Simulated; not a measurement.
# A ladder of settings on rapidly quenched Fe28Mg34Si38 (at. %) (92 atoms)

Aim: see how far forces, energy and pressure of rapidly quenched Fe28Mg34Si38 (at. %) (92 atoms) move when the settings change, and what each change costs. A setting counts as converged where the r.m.s. difference of forces stays under 1 % of the r.m.s. force.

Method: Kohn-Sham DFT, PBE, PAW (set soft_2), plane waves.

### 1. Set-up

The cell holds 92 atoms: 26 Fe, 31 Mg and 35 Si. Cell: a = 12.311 Å, b = 12.311 Å, c = 12.311 Å, α = 90.0°, β = 90.0°, γ = 90.0°. 92 atoms (26 Fe, 31 Mg, 35 Si) placed at random at 2.94 g/cm³, melted at 2000 K for 10 ps at fixed volume with the MEAM Al-Si-Mg-Cu-Fe potential (Jelinek et al., Phys. Rev. B 85, 245102 (2012)). Quenched from 2000 K to 300 K at 100 K/ps and zero pressure, held 5 ps.

Before any run, some limits are plain. The quench rate of 100 K/ps is many orders above laboratory rates, so the cell is likely richer in defects and strain than a real sample. The network of bonds at the start is that of the classical potential that made the cell, and needn't be the one that DFT or experiment would give. Sampling is at Γ alone, for a cell whose shortest periodic width is 12 Å.

### 2. Plane-wave single point

This run is the reference for what follows, at a cutoff of 420 eV.

Input file input.yaml:

```yaml
crystal:
  lattice:
    - [12.31089, 0.0, 0.0]
    - [0.0, 12.31089, 0.0]
    - [0.0, 0.0, 12.31089]
  atoms:
    - { symbol: Fe, position: [0.54848, 0.64459, 0.41783], spin: 2.2 }
    - { symbol: Fe, position: [0.95385, 0.36733, 0.23051], spin: 2.2 }
    - { symbol: Fe, position: [0.94532, 0.49738, 0.57671], spin: 2.2 }
    - { symbol: Fe, position: [0.04568, 0.48306, 0.37565], spin: 2.2 }
    - { symbol: Fe, position: [0.72368, 0.51791, 0.41899], spin: 2.2 }
    - { symbol: Fe, position: [0.72818, 0.3917, 0.8376], spin: 2.2 }
    - { symbol: Fe, position: [0.72233, 0.71268, 0.36373], spin: 2.2 }
    - { symbol: Fe, position: [0.9487, 0.74932, 0.82204], spin: 2.2 }
    - { symbol: Fe, position: [0.7601, 0.62728, 0.14984], spin: 2.2 }
    - { symbol: Fe, position: [0.06556, 0.66614, 0.47358], spin: 2.2 }
    - { symbol: Fe, position: [0.88536, 0.57048, 0.29754], spin: 2.2 }
    - { symbol: Fe, position: [0.75763, 0.44405, 0.23], spin: 2.2 }
    - { symbol: Fe, position: [0.57531, 0.65462, 0.67326], spin: 2.2 }
    - { symbol: Fe, position: [0.6156, 0.45623, 0.68065], spin: 2.2 }
    - { symbol: Fe, position: [0.0709, 0.52868, 0.17423], spin: 2.2 }
    - { symbol: Fe, position: [0.79663, 0.79584, 0.54471], spin: 2.2 }
    - { symbol: Fe, position: [0.94081, 0.6916, 0.63932], spin: 2.2 }
    - { symbol: Fe, position: [0.9674, 0.58083, 0.92063], spin: 2.2 }
    - { symbol: Fe, position: [0.62472, 0.77034, 0.18708], spin: 2.2 }
    - { symbol: Fe, position: [0.94864, 0.69953, 0.12251], spin: 2.2 }
    - { symbol: Fe, position: [0.74596, 0.59202, 0.60327], spin: 2.2 }
    - { symbol: Fe, position: [0.72751, 0.53182, 0.97389], spin: 2.2 }
    - { symbol: Fe, position: [0.82791, 0.57822, 0.78861], spin: 2.2 }
    - { symbol: Fe, position: [0.93397, 0.7792, 0.36056], spin: 2.2 }
    - { symbol: Fe, position: [0.65934, 0.69456, 0.87762], spin: 2.2 }
    - { symbol: Fe, position: [0.93855, 0.41979, 0.76456], spin: 2.2 }
    - { symbol: Mg, position: [0.33399, 0.09859, 0.73326] }
    - { symbol: Mg, position: [0.89355, 0.09941, 0.28722] }
    - { symbol: Mg, position: [0.25742, 0.38046, 0.44489] }
    - { symbol: Mg, position: [0.74016, 0.18465, 0.69195] }
    - { symbol: Mg, position: [0.08296, 0.27309, 0.05874] }
    - { symbol: Mg, position: [0.1566, 0.80037, 0.68547] }
    - { symbol: Mg, position: [0.52437, 0.94723, 0.31627] }
    - { symbol: Mg, position: [0.20252, 0.89879, 0.30736] }
    - { symbol: Mg, position: [0.41272, 0.34268, 0.89246] }
    - { symbol: Mg, position: [0.3411, 0.74911, 0.07773] }
    - { symbol: Mg, position: [0.37698, 0.73899, 0.83464] }
    - { symbol: Mg, position: [0.29962, 0.3536, 0.68799] }
    - { symbol: Mg, position: [0.21557, 0.49213, 0.99416] }
    - { symbol: Mg, position: [0.09761, 0.15287, 0.41503] }
    - { symbol: Mg, position: [0.59902, 0.27656, 0.4671] }
    - { symbol: Mg, position: [0.73855, 0.92277, 0.9662] }
    - { symbol: Mg, position: [0.9932, 0.14727, 0.64028] }
    - { symbol: Mg, position: [0.66806, 0.28885, 0.0761] }
    - { symbol: Mg, position: [0.35508, 0.13907, 0.48345] }
    - { symbol: Mg, position: [0.28603, 0.16526, 0.01693] }
    - { symbol: Mg, position: [0.55355, 0.02965, 0.8217] }
    - { symbol: Mg, position: [0.28838, 0.60514, 0.53054] }
    - { symbol: Mg, position: [0.35155, 0.53712, 0.24106] }
    - { symbol: Mg, position: [0.69125, 0.00872, 0.46605] }
    - { symbol: Mg, position: [0.124, 0.01195, 0.83405] }
    - { symbol: Mg, position: [0.12974, 0.86888, 0.07197] }
    - { symbol: Mg, position: [0.51302, 0.05425, 0.07761] }
    - { symbol: Mg, position: [0.45224, 0.31623, 0.24722] }
    - { symbol: Mg, position: [0.33651, 0.11032, 0.24375] }
    - { symbol: Mg, position: [0.95629, 0.01813, 0.02467] }
    - { symbol: Mg, position: [0.35572, 0.8534, 0.49119] }
    - { symbol: Si, position: [0.87113, 0.394, 0.37788] }
    - { symbol: Si, position: [0.03296, 0.56617, 0.73923] }
    - { symbol: Si, position: [0.62078, 0.56936, 0.26706] }
    - { symbol: Si, position: [0.45638, 0.73978, 0.28824] }
    - { symbol: Si, position: [0.73145, 0.93636, 0.6978] }
    - { symbol: Si, position: [0.13897, 0.35862, 0.24546] }
    - { symbol: Si, position: [0.12364, 0.69128, 0.9099] }
    - { symbol: Si, position: [0.82516, 0.69455, 0.96012] }
    - { symbol: Si, position: [0.19535, 0.01316, 0.59987] }
    - { symbol: Si, position: [0.8783, 0.6437, 0.47155] }
    - { symbol: Si, position: [0.81555, 0.79927, 0.21839] }
    - { symbol: Si, position: [0.73767, 0.26195, 0.28716] }
    - { symbol: Si, position: [0.70342, 0.96482, 0.17737] }
    - { symbol: Si, position: [0.06015, 0.65858, 0.29241] }
    - { symbol: Si, position: [0.57392, 0.62044, 0.06185] }
    - { symbol: Si, position: [0.75469, 0.75315, 0.72711] }
    - { symbol: Si, position: [0.53668, 0.08865, 0.59779] }
    - { symbol: Si, position: [0.51798, 0.28536, 0.6932] }
    - { symbol: Si, position: [0.86754, 0.22963, 0.10147] }
    - { symbol: Si, position: [0.59452, 0.53142, 0.83934] }
    - { symbol: Si, position: [0.79236, 0.42098, 0.65975] }
    [... 8 atom lines left out ...]
    - { symbol: Si, position: [0.50833, 0.88335, 0.63816] }
    - { symbol: Si, position: [0.33014, 0.93898, 0.92546] }
    - { symbol: Si, position: [0.54831, 0.804, 0.98727] }
    - { symbol: Si, position: [0.52128, 0.51067, 0.53607] }
    - { symbol: Si, position: [0.87194, 0.03684, 0.79964] }
    - { symbol: Si, position: [0.22623, 0.56725, 0.77088] }
magnetization:
  spin_polarized: true
kpoints:
  mp_grid: { grid: [1, 1, 1] }
hamiltonian:
  xc: pbe
scf:
  occupations: { method: fermi_dirac, width: 0.025 }
output:
  forces: true
  stress: true
  populations: true
  dos:
    method: { smearing: { sigma: 0.15 } }
    de: 0.1
    projected: { site_lists: { Fe: [Fe], Mg: [Mg], Si: [Si] } }
  eigenvalues: true
  write_density: true
  write_potential: true
  volumetric_format: npy
```

Command:

```console
$ dft run input.yaml --threads 4 --pin off --max-ram 8192MiB --backend cpu --events-out ev --progress --plain --runs-dir out
```

Numbers of over 12 decimals in the logs are rounded to 6 here.

What it wrote:

```text
Engine: dft, aarch64-unknown-linux-gnu
Pseudopotentials: kind: paw
Pseudopotential: Fe, paw, valence charge 16, recommended cutoff 420 eV (normal), Fe.paw
Pseudopotential: Mg, paw, valence charge 10, recommended cutoff 420 eV (normal), Mg.paw
Pseudopotential: Si, paw, valence charge 4, recommended cutoff 420 eV (normal), Si.paw
[... 5 lines on functional and potentials left out ...]
Crystal: 92 atoms, lattice volume = 1865.814 Å³
Basis set: ecut = 420 eV, 36377 PW (Γ), exchange–correlation on 180×180×180 points (8 copies of the dense FFT grid, shifted against one another)
Bands: 554, of which v1, the nominal top of the filled ones, is band 433 counted from 1 (432 counted from 0)
Symmetry: 1 space group operations
Space group: P1 (ITA 1), of the structure as read, at distance tolerance 1.2e-4 Å
Magnetic group: BNS 1.1 (UNI 1), of the structure as read, at distance tolerance 1.2e-4 Å
k-points: 1
[... 7 lines on functional and potentials left out ...]
Initial density: superposition of atomic densities (chi_scale 0.1, normalization cell)
Starting moments: Σ|m| = 57.2 μB on 26 of 92 sites
Initial wavefunctions: pseudopotential atomic-orbital guess
Functional: x = pbe(κ = 0.804, μ = 0.219515), c = pbe(β = 0.066725)
SCF iter   1: F=—  HF=-198470.577772 eV  |F-HF|=—  |Δ(HF+E_count)|=         —  Δρ=1.47e-1 (↑3.13e-2 ↓1.47e-1)  dr2=2.77e3  dr2_m=6.61e1  M=16.362 μB ∫|m|=21.956 μB  β_m=0.30  ethr=3.10e-3  ⟨swp⟩=6.0  Hψ=4243  notcnv=0  defer=29
preconditioner: auto → Kerker (q_TF=auto, 2.401 Å⁻¹)  [metal: Δε(μ)=0.014 eV  Ē_g=6.622 eV  σ=0.025 eV  W_gap=0.14  n_scr=460 (ndim 8)  ℏωp=17.4 eV  f_vac=0.011  D(μ)=56.61/eV (n_scr^D=436)]
spin=Collinear: Kerker preconditioning applied to the charge; magnetization (m = ρ↑ − ρ↓) channel mixes plain (no charge-response kernel on spin).
SCF iter   2: F=—  HF=-198435.647462 eV  |F-HF|=—  |Δ(HF+E_count)|=    3.49e1  Δρ=1.04e-1 (↑1.04e-1 ↓8.26e-2)  dr2=5.31e2  dr2_m=5.25e0  M=37.956 μB ∫|m|=42.188 μB  β_m=0.30  ethr=3.10e-3  ⟨swp⟩=4.0  Hψ=2515  notcnv=0  defer=179
spin-set hold released at iteration 2 (site moments show no strong build): the magnetisation degrees of freedom join the quasi-Newton model from the next iteration; the mixer history was kept
SCF iter   3: F=—  HF=-198393.971015 eV  |F-HF|=—  |Δ(HF+E_count)|=    4.17e1  Δρ=5.17e-2 (↑2.51e-2 ↓5.17e-2)  dr2=6.93e2  dr2_m=6.89e0  M=28.762 μB ∫|m|=35.052 μB  β_m=0.30  ethr=3.10e-3  ⟨swp⟩=3.0  Hψ=2290  notcnv=0  defer=159
SCF iter   4: F=—  HF=-198396.732082 eV  |F-HF|=—  |Δ(HF+E_count)|=    2.76e0  Δρ=1.02e-1 (↑8.53e-2 ↓1.02e-1)  dr2=9.89e2  dr2_m=1.12e1  M=24.828 μB ∫|m|=29.914 μB  β_m=0.21  ethr=3.10e-3  ⟨swp⟩=3.0  Hψ=2266  notcnv=0  defer=171
SCF iter   5: F=—  HF=-198365.143083 eV  |F-HF|=—  |Δ(HF+E_count)|=    3.16e1  Δρ=3.62e-2 (↑1.99e-2 ↓3.62e-2)  dr2=9.59e1  dr2_m=3.57e0  M=33.632 μB ∫|m|=39.467 μB  β_m=0.20  ethr=3.10e-3  ⟨swp⟩=4.0  Hψ=3248  notcnv=0  defer=166
SCF iter   6: F=—  HF=-198362.991198 eV  |F-HF|=—  |Δ(HF+E_count)|=    2.15e0  Δρ=3.01e-2 (↑2.27e-2 ↓3.01e-2)  dr2=6.20e1  dr2_m=3.43e0  M=34.325 μB ∫|m|=40.162 μB  β_m=0.17  ethr=3.10e-3  ⟨swp⟩=3.5  Hψ=1332  notcnv=0  defer=166
SCF iter   7: F=—  HF=-198361.131819 eV  |F-HF|=—  |Δ(HF+E_count)|=    1.86e0  Δρ=1.70e-2 (↑1.44e-2 ↓1.70e-2)  dr2=1.31e1  dr2_m=3.34e0  M=35.471 μB ∫|m|=41.605 μB  β_m=0.21  ethr=3.10e-3  ⟨swp⟩=2.0  Hψ=1282  notcnv=0  defer=166
SCF iter   8: F=—  HF=-198361.499584 eV  |F-HF|=—  |Δ(HF+E_count)|=   3.68e-1  Δρ=2.26e-2 (↑1.58e-2 ↓2.26e-2)  dr2=2.48e1  dr2_m=2.82e0  M=37.826 μB ∫|m|=43.860 μB  β_m=0.02  ethr=1.52e-3  ⟨swp⟩=3.5  Hψ=1300  notcnv=0  defer=166
SCF iter   9: F=—  HF=-198360.937710 eV  |F-HF|=—  |Δ(HF+E_count)|=   5.62e-1  Δρ=1.38e-2 (↑1.22e-2 ↓1.38e-2)  dr2=4.67e0  dr2_m=2.41e0  M=38.695 μB ∫|m|=44.828 μB  β_m=0.15  ethr=1.52e-3  ⟨swp⟩=2.0  Hψ=1173  notcnv=0  defer=166
SCF iter  10: F=—  HF=-198361.437970 eV  |F-HF|=—  |Δ(HF+E_count)|=   5.00e-1  Δρ=1.18e-2 (↑7.64e-3 ↓1.18e-2)  dr2=5.41e0  dr2_m=9.44e-1  M=42.293 μB ∫|m|=48.889 μB  β_m=0.15  ethr=5.39e-4  ⟨swp⟩=5.0  Hψ=1344  notcnv=0  defer=166
[...]
SCF iter  45: F=—  HF=-198361.696185 eV  |F-HF|=—  |Δ(HF+E_count)|=   6.80e-8  Δρ=1.18e-5 (↑9.12e-6 ↓1.18e-5)  dr2=8.19e-6  dr2_m=4.86e-7  M=47.021 μB ∫|m|=55.104 μB  β_m=0.27  ethr=5.76e-10  ⟨swp⟩=2.0  Hψ=1374  notcnv=0  defer=163
SCF iter  46: F=—  HF=-198361.696185 eV  |F-HF|=—  |Δ(HF+E_count)|=   1.01e-7  Δρ=9.16e-6 (↑4.56e-6 ↓9.16e-6)  dr2=2.96e-6  dr2_m=3.96e-7  M=47.021 μB ∫|m|=55.103 μB  β_m=0.29  ethr=5.76e-10  ⟨swp⟩=2.0  Hψ=1171  notcnv=0  defer=163
SCF iter  47: F=—  HF=-198361.696185 eV  |F-HF|=—  |Δ(HF+E_count)|=   5.30e-9  Δρ=8.95e-6 (↑4.13e-6 ↓8.95e-6)  dr2=3.17e-6  dr2_m=3.03e-7  M=47.020 μB ∫|m|=55.103 μB  β_m=0.28  ethr=3.41e-10  ⟨swp⟩=2.0  Hψ=1160  notcnv=0  defer=163
SCF iter  48: F=—  HF=-198361.696185 eV  |F-HF|=—  |Δ(HF+E_count)|=   3.17e-9  Δρ=8.07e-6 (↑3.34e-6 ↓8.07e-6)  dr2=2.66e-6  dr2_m=2.07e-7  M=47.019 μB ∫|m|=55.102 μB  β_m=0.25  ethr=3.41e-10  ⟨swp⟩=2.0  Hψ=1165  notcnv=0  defer=163
SCF iter  49: F=—  HF=-198361.696185 eV  |F-HF|=—  |Δ(HF+E_count)|=   1.45e-8  Δρ=5.05e-6 (↑3.60e-6 ↓5.05e-6)  dr2=1.30e-6  dr2_m=9.35e-8  M=47.019 μB ∫|m|=55.102 μB  β_m=0.24  ethr=3.07e-10  ⟨swp⟩=2.0  Hψ=1106  notcnv=0  defer=163
SCF iter  50: F=—  HF=-198361.696185 eV  |F-HF|=—  |Δ(HF+E_count)|=   2.12e-9  Δρ=5.12e-6 (↑2.06e-6 ↓5.12e-6)  dr2=9.25e-7  dr2_m=1.12e-7  M=47.019 μB ∫|m|=55.102 μB  β_m=0.25  ethr=1.51e-10  ⟨swp⟩=2.0  Hψ=1149  notcnv=0  defer=163
SCF iter  51: F=—  HF=-198361.696185 eV  |F-HF|=—  |Δ(HF+E_count)|=   4.10e-8  Δρ=3.26e-6 (↑1.94e-6 ↓3.26e-6)  dr2=3.84e-7  dr2_m=5.60e-8  M=47.019 μB ∫|m|=55.101 μB  β_m=0.34  ethr=1.07e-10  ⟨swp⟩=2.0  Hψ=1140  notcnv=0  defer=163
SCF iter  52: F=—  HF=-198361.696185 eV  |F-HF|=—  |Δ(HF+E_count)|=   1.13e-7  Δρ=7.32e-6 (↑3.21e-6 ↓7.32e-6)  dr2=2.46e-6  dr2_m=9.90e-8  M=47.019 μB ∫|m|=55.101 μB  β_m=0.24  ethr=4.43e-11  ⟨swp⟩=2.0  Hψ=1470  notcnv=0  defer=163  recentre
SCF iter  53: F=—  HF=-198361.696185 eV  |F-HF|=—  |Δ(HF+E_count)|=   8.58e-8  Δρ=1.68e-6 (↑1.39e-6 ↓1.68e-6)  dr2=1.41e-7  dr2_m=1.37e-8  M=47.019 μB ∫|m|=55.101 μB  β_m=0.24  ethr=4.43e-11  ⟨swp⟩=2.0  Hψ=1454  notcnv=0  defer=163
SCF iter  54: F=-198361.696185 eV  HF=-198361.696185 eV  |F-HF|=7.26e-8  |Δ(HF+E_count)|=   1.17e-8  Δρ=1.52e-6 (↑6.94e-7 ↓1.52e-6)  dr2=8.77e-8  dr2_m=1.10e-8  M=47.019 μB ∫|m|=55.102 μB  ethr=1.15e-11  ⟨swp⟩=16.0  Hψ=7513  notcnv=0
SCF 1 converged in 54 iterations: F = -198361.696185 eV  dr2 = 8.77e-8
  greatest PAW one-centre occupation: 1.002 electrons in one spin orbital (limit 2), on the Fe atom at site 25 (counted from 0), in its partial waves of l = 1
SCF converged after 54 iterations
Magnetization: 47.0189 μB (456.5094 up, 409.4906 down)
Absolute magnetization: 55.1290 μB (∫|ρ↑−ρ↓|, with the PAW one-centre terms)
Spin contamination: 3.0015 ħ² per cell (⟨S²⟩ above its minimum at these occupations)
Per-site moments (μB) at R_I (Å): [(0.792648, 0.880368), (1.223357, 0.868837), (2.352772, 0.965258), (2.321479, 0.989222), (2.264734, 0.967778), [...]
Free energy (F): -198361.696185 eV
Harris-Foulkes:  -198361.696185 eV  (|F-HF|=7.26e-8)
Internal energy: -198361.573594 eV  (E = F + TS)
E sigma→0 (E₀):  -198361.634889 eV
Entropy (-TS):   -0.122590 eV (-1.333 meV/atom)
Fermi energy:    7.215649 eV
--- Per-component energies (eV) ---
  E_band       = -20643.661487
  E_kinetic    = 12853.428717
  E_local      = -209492.385615  (includes V_loc(G=0)·N_el)
  E_nonlocal   = 9555.945005
  E_hartree    = 90954.927836
  E_xc         = -5855.433398
  E_vxc        = -6688.728891  (∫ρ·V_xc dr)
  E_paw        = -62556.478740  (= ΣΔE_a)
  E_vpaw       = -8781.844282  (= ΣTr[D̂ρ^β])
  E_aug_tail   = 0.022331  (compensation charges beyond the density's cutoff)
  E_ewald      = -33821.599729
  E_smearing   = -0.122590  (= −TS)
  E_closure    = 0.000000  (closes the sum)
  Σ components = -198361.696185   (vs F -198361.696185, Δ=0.00e0)
--- Forces (eV/Å), atoms counted from 1 ---
  atom   1  Fe    -1.55221928    -0.89280310    -0.41611524
  atom   2  Fe     0.16814161    -1.72787215    -1.27001547
  atom   3  Fe    -0.39156875    -0.15655417    -0.50009159
  atom   4  Fe     0.58309759     0.01796000     0.36669465
  atom   5  Fe     0.07767381    -0.77154286     0.76782994
  atom   6  Fe    -0.68391322    -0.87102029    -0.06463740
  atom   7  Fe     0.47436713    -0.01839104     0.02609630
  atom   8  Fe     0.88621282     0.29267513    -0.02046125
  atom   9  Fe    -0.15964993     0.58216553    -0.72847610
  atom  10  Fe     0.70795575     0.04793984     0.92699880
  atom  11  Fe     0.47061256     0.68154061     0.25072914
  atom  12  Fe    -0.77717246    -0.32818242    -0.39339723
  atom  13  Fe    -0.09472576    -0.39027347     0.85513912
  atom  14  Fe    -0.65987315    -1.27507413    -0.97638807
[...]
atom  91  Si     0.48974615    -0.35964509    -0.20533167
  atom  92  Si     0.42216220     0.08427514    -0.07052559
  max |Σ_I F_I| component: 1.79e-5 eV/Å
--- Stress (GPa, compression-positive) ---
       -2.553688      -0.467741       0.683823
       -0.467741      -3.722515      -0.227555
        0.683823      -0.227555      -3.256039
  P = ⅓ Tr σ = -3.1774 GPa (-31.774 kbar)
--- Band table (eV) ---
  k-point 0 ↑: bands = ["-81.2723", "-81.1665", "-81.1612", "-81.1289", [... 538 levels ...], "11.1941", "11.2225", "11.2669", "11.3091", "11.3703", "11.4047", "11.4412", "11.4938", "11.5381", "11.5497", "11.6318", "11.6583"]
  k-point 0 ↓: bands = ["-78.9176", "-78.8022", "-78.7681", "-78.7518", [... 538 levels ...], "11.4292", "11.4642", "11.4830", "11.5231", "11.5464", "11.6068", "11.6334", "11.6893", "11.7321", "11.7661", "11.8349", "11.8758"]
--- Löwdin populations: 92 sites ---
  site symbol       q [e]    m [muB]
     0     Fe     15.8265     0.8636
     1     Fe     15.7482     1.3371
     2     Fe     15.5518     2.4535
[...]
91     Si      5.0096    -0.0283
  spilling = 0.016475 (of n_electrons = 866.000000)
```

Elapsed: 3.9 min, on 4 threads of Arm Neoverse V2, shared host; peak memory 5 GiB.

The program notes that the stability of the SCF solution was not settled.

Read from the output:

- free energy: -198361.6962 eV
- free energy per atom: -2156.1054 eV/atom
- SCF cycles: 54
- pressure: -3.177 GPa
- r.m.s. force component: 0.5467 eV/Å
- longest force: 2.671 eV/Å
- Fermi energy: 7.216 eV
- levels partly filled by over 2 per cent: 12
- total moment: 47.02 μB
- absolute moment: 55.13 μB
- spilling of the projection: 0.01648

The r.m.s. force component of 0.55 eV/Å and the pressure of -3.2 GPa set the scale for the differences below.

### 3. Functional LDA

LDA has no gradient correction and tends to overbind.

This step: Kohn-Sham DFT, LDA, PAW (set soft_2), plane waves.

input.yaml, the sections that differ from step 2:

```yaml
hamiltonian:
  xc: lda
output:
  forces: true
  stress: true
  populations: true
  dos:
    method: { smearing: { sigma: 0.08 } }
    de: 0.1
    projected: { site_lists: { Fe: [Fe], Mg: [Mg], Si: [Si] } }
  eigenvalues: true
# crystal, magnetization, kpoints, scf: as in step 2
```

What it wrote:

```text
[...]
Crystal: 92 atoms, lattice volume = 1865.814 Å³
Basis set: ecut = 420 eV, 36377 PW (Γ)
Bands: 554, of which v1, the nominal top of the filled ones, is band 433 counted from 1 (432 counted from 0)
Symmetry: 1 space group operations
[...]
k-points: 1
[...]
Starting moments: Σ|m| = 57.2 μB on 26 of 92 sites
[...]
SCF iter   1: F=—  HF=-195266.847329 eV  |F-HF|=—  |Δ(HF+E_count)|=         —  Δρ=1.51e-1 (↑2.99e-2 ↓1.51e-1)  dr2=2.94e3  dr2_m=7.35e1  M=14.705 μB ∫|m|=19.995 μB  β_m=0.30  ethr=3.10e-3  ⟨swp⟩=6.0  Hψ=4243  notcnv=0  defer=32
[...]
SCF iter   4: F=—  HF=-195185.963575 eV  |F-HF|=—  |Δ(HF+E_count)|=    1.07e0  Δρ=1.03e-1 (↑8.48e-2 ↓1.03e-1)  dr2=9.72e2  dr2_m=1.09e1  M=23.801 μB ∫|m|=27.925 μB  β_m=0.21  ethr=3.10e-3  ⟨swp⟩=3.0  Hψ=2261  notcnv=0  defer=174
[...]
SCF iter  55: F=—  HF=-195147.042508 eV  |F-HF|=—  |Δ(HF+E_count)|=   3.90e-8  Δρ=2.09e-6 (↑1.48e-6 ↓2.09e-6)  dr2=2.12e-7  dr2_m=1.71e-8  M=42.167 μB ∫|m|=48.117 μB  β_m=0.18  ethr=6.82e-11  ⟨swp⟩=2.0  Hψ=1197  notcnv=0  defer=162
SCF iter  56: F=-195147.042508 eV  HF=-195147.042508 eV  |F-HF|=3.73e-8  |Δ(HF+E_count)|=   7.33e-9  Δρ=1.34e-6 (↑9.35e-7 ↓1.34e-6)  dr2=3.92e-8  dr2_m=1.57e-8  M=42.167 μB ∫|m|=48.117 μB  ethr=1.15e-11  ⟨swp⟩=11.0  Hψ=4822  notcnv=0
SCF 1 converged in 56 iterations: F = -195147.042508 eV  dr2 = 3.92e-8
[...]
SCF converged after 56 iterations
Magnetization: 42.1670 μB (454.0835 up, 411.9165 down)
Absolute magnetization: 48.1403 μB (∫|ρ↑−ρ↓|, with the PAW one-centre terms)
[...]
Per-site moments (μB) at R_I (Å): [(0.487611, 0.880368), (0.887917, 0.868837), (2.239369, 0.965258), (2.164875, 0.989222), (2.106785, 0.967778), (1.535501, [...]
Free energy (F): -195147.042508 eV
[...]
Internal energy: -195146.898189 eV  (E = F + TS)
E sigma→0 (E₀):  -195146.970349 eV
Entropy (-TS):   -0.144318 eV (-1.569 meV/atom)
Fermi energy:    6.956010 eV
[...]
Σ components = -195147.042508   (vs F -195147.042508, Δ=0.00e0)
--- Forces (eV/Å), atoms counted from 1 ---
  atom   1  Fe    -1.08083537    -0.83593903    -0.46401368
  atom   2  Fe     0.14357242    -1.13498943    -1.26866551
  atom   3  Fe    -0.54285888     0.24354887    -0.21134757
  atom   4  Fe     0.13482405     0.31468795    -0.04094413
[...]
atom  92  Si     0.32406302     0.15602282    -0.04310032
  max |Σ_I F_I| component: 2.39e-5 eV/Å
--- Stress (GPa, compression-positive) ---
       -7.322080      -0.430841       0.596767
       -0.430841      -8.390165      -0.341216
        0.596767      -0.341216      -8.170177
  P = ⅓ Tr σ = -7.9608 GPa (-79.608 kbar)
--- Band table (eV) ---
[...]
--- Löwdin populations: 92 sites ---
  site symbol       q [e]    m [muB]
     0     Fe     15.8618     0.5359
     1     Fe     15.7968     0.9790
     2     Fe     15.5871     2.3424
[...]
91     Si      4.9918    -0.0161
  spilling = 0.016098 (of n_electrons = 866.000000)
```

Elapsed: 4.2 min, on 4 threads; peak memory 4.7 GiB.

Forces differ from the reference by 233 meV/Å r.m.s., 43 % of their size; the pressure by -4.8 GPa. The magnetic state differs (moment 42.2 against 47.0 μB, single sites by up to 0.4 μB), so this needn't be the setting's effect alone.

(Continued in part 2 of 3.)

[Logs are printed without paths, hosts, clocks, repeated set-up lines and the standing remarks that a program may print on its own settings, such as how far it seeks lower states.]

[Hosts, paths, dates, database ids (printed as entryN), source tags and the programs' standing remarks are cut or masked in the printed files.]
